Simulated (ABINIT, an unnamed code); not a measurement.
# A GW run on TlBr (Pm-3m) in ABINIT, with inputs changed

What do changed inputs do to GW on TlBr (Pm-3m)?

Calculated with ABINIT 10.8.3; PBE and many-body steps on it, plane waves.

Report form: the programs' logs are mostly left out.

### Step 1. Starting point

It takes space group Pm-3m (No. 221, cubic). The conventional cell has a = 3.980 Å, b = 3.980 Å, c = 3.980 Å, α = 90.00°, β = 90.00°, γ = 90.00°. Nearest to Tl lie 8 Br at 3.45 Å. Br has 8 Tl at 3.45 Å nearest. Farther neighbours and most contacts between anions are not listed.

The cell and positions come from the Crystallography Open Database and are kept as given unless a step says otherwise. Spin-orbit coupling is left out unless a step names it.

### Step 2. Screening, 4×4×4 mesh, 353 bands, screening to 247.6 eV

This step: ABINIT 10.8.3; RPA screening on PBE, plane waves, norm-conserving pseudopotentials.

The RPA dielectric matrix is built and inverted for each q.

Input file run.abi:

```
acell 3*1.0 Angstrom
rprim 
  3.980000000000 0.000000000000 0.000000000000
  0.000000000000 3.980000000000 0.000000000000
  0.000000000000 0.000000000000 3.980000000000
ntypat 2
znucl 81 35
natom 2
typat 1 2
xred 
  0.000000000000 0.000000000000 0.000000000000
  0.500000000000 0.500000000000 0.500000000000
pp_dirpath "pseudos"
pseudos "Tl.upf, Br.upf"
ecut 34
ngkpt 4 4 4
nshiftk 1
shiftk 0 0 0
kptopt 1
chksymbreak 0
istwfk *1
occopt 1
irdwfk 1
optdriver 3
nband 353
ecuteps 9.1
inclvkb 2
awtr 1
symchi 1
indata_prefix "in"
outdata_prefix "out"
tmpdata_prefix "tmp"
```

Launch:

```bash
OMP_NUM_THREADS=1 mpirun -n 8 abinit run.abi > log
```

Wall time 1.7 min (8 MPI ranks of AMD EPYC 9R45, shared host); peak memory 3.4 GiB; 13 min of CPU time.

This step gave:

* ε∞ with local fields, on this mesh, along the program's q direction: 6.527
* the same without local fields: 7.553
* plasma frequency: 28.83 eV
* plane waves in the screening matrix: 587

Local fields lower ε∞ by 14 %. On a Γ-centred mesh this coarse the value itself is usually too large, while a short band sum pulls it down.

### Step 3. Base

The self-energy is evaluated for the states that the input lists, and the levels follow from it, in one-shot runs by the linearised quasiparticle equation.

This step: G0W0 on PBE, plane waves, norm-conserving pseudopotentials.

Edit run.abi of step 2 so:

```diff
@@ -23,8 +23,17 @@
 irdwfk 1
-optdriver 3
+optdriver 4
 nband 353
+gwcalctyp 0
+ecutsigx 34
+symsigma 1
+nkptgw 2
+kptgw 
+  0.5000000000 0.0000000000 0.0000000000
+  0.0000000000 0.0000000000 0.0000000000
+bdgw 
+  17 22
+  17 21
 ecuteps 9.1
-inclvkb 2
-awtr 1
-symchi 1
+irdscr 1
+ppmodel 1
 indata_prefix "in"
```

The job ended after 73 s (8 MPI ranks; peak memory 4.2 GiB).

Numbers from this step:

```
G0W0 gap on the points computed              : 3.545 eV
starting gap on the mesh                     : 1.862 eV
k of the valence top                         : 0.5, 0, 0
k of the conduction bottom                   : 0.5, 0, 0
Z at the valence top                         : 0.806
Z at the conduction bottom                   : 0.832
least direct G0W0 gap on the computed points : 3.545 eV
```

The gap on the mesh goes from 1.86 eV to 3.54 eV, a correction of +1.68 eV.

### Step 4. Exchange cutoff

Edit run.abi of step 3 so:

```diff
@@ -26,3 +26,3 @@
 gwcalctyp 0
-ecutsigx 34
+ecutsigx 68
 symsigma 1
```

The job ended after 73 s (8 MPI ranks; peak memory 4.5 GiB).

This step gave:

| Quantity | Value |
| --- | --- |
| G0W0 gap on the points computed | 3.545 eV |
| starting gap on the mesh | 1.862 eV |
| k of the valence top | 0.5, 0, 0 |
| k of the conduction bottom | 0.5, 0, 0 |
| Z at the valence top | 0.806 |
| Z at the conduction bottom | 0.832 |
| least direct G0W0 gap on the computed points | 3.545 eV |

### Step 5. Screening cutoff above the file's

Edit run.abi of step 4 so:

```diff
@@ -26,3 +26,3 @@
 gwcalctyp 0
-ecutsigx 68
+ecutsigx 34
 symsigma 1
@@ -35,3 +35,3 @@
   17 21
-ecuteps 9.1
+ecuteps 36.4
 irdscr 1
```

The job ended after 70 s (8 MPI ranks; peak memory 4.2 GiB; 9.3 min of CPU time).

The run ended normally, though the input holds a fault or crude settings.

The fault put into this input: screening cutoff above the file's. It printed a gap of 3.54 eV, the value of the sound run: the program fell back on what its files hold, so an unchanged gap is no proof of convergence.

### Step 6. Side by side

Times are wall times on 8 MPI ranks of AMD EPYC 9R45, shared host, good to a factor of about two. A run's time includes the screening step that it read.

```
            run   mesh  bands  screening cutoff (eV)  DFT gap (eV)  gap on the mesh (eV)  direct (eV)  ε∞ used     time
           base  4×4×4    353                  247.6         1.862                 3.545        3.545     6.53  2.9 min
exchange cutoff  4×4×4    353                  247.6         1.862                 3.545        3.545     6.53  2.9 min
```

### Step 7. Outcome

| Property | Result |
| --- | --- |
| base | 3.545 eV |
| exchange cutoff | 3.545 eV |
| known limits | not at the basis limit; no spin-orbit coupling; coarse k mesh |

**Reading.** Exchange cutoff: no change against base (keys changed: ecutsigx). Bands and cutoff are finite, so the gap is not at the basis limit. The miss can reach some tenths of an eV and take either sign; the mesh is an error of its own. In the G0W0 runs levels were corrected at 2 k points alone, so a gap called «on the mesh» is the least over those, and an edge elsewhere would be missed. The 4×4×4 mesh is coarse for this cell, which bears on the long-range parts of exchange and screening. Where an edge is built on 6p states of lead, bismuth or thallium, scalar-relativistic gaps usually stand too wide, by a few tenths to over one eV. The many-body steps are scalar-relativistic: spin-orbit coupling is not in them.

[Paths, hosts, dates, memory and timing lines, banners, echoed tables and standing remarks are left out of the program output.]

[Logs are printed without paths, hosts, clocks, repeated set-up lines and the standing remarks that a program may print on its own settings, such as how far it seeks lower states.]

[Runs of the session that timed out or met a known fault of the program may be left out.]

[Hosts, paths, dates, database ids (printed as entryN), source tags and the programs' standing remarks are cut or masked in the printed files.]

[G0W0 gaps are taken among the corrected bands and points alone; a level outside them can change the order at an edge.]

[Where the unnamed code stands beside ABINIT at settings called matched, ABINIT's density can come from a denser mesh and the files from another edition; pairs whose starting gaps differed by over 0.03 eV were left out, so agreement reads better than it is.]
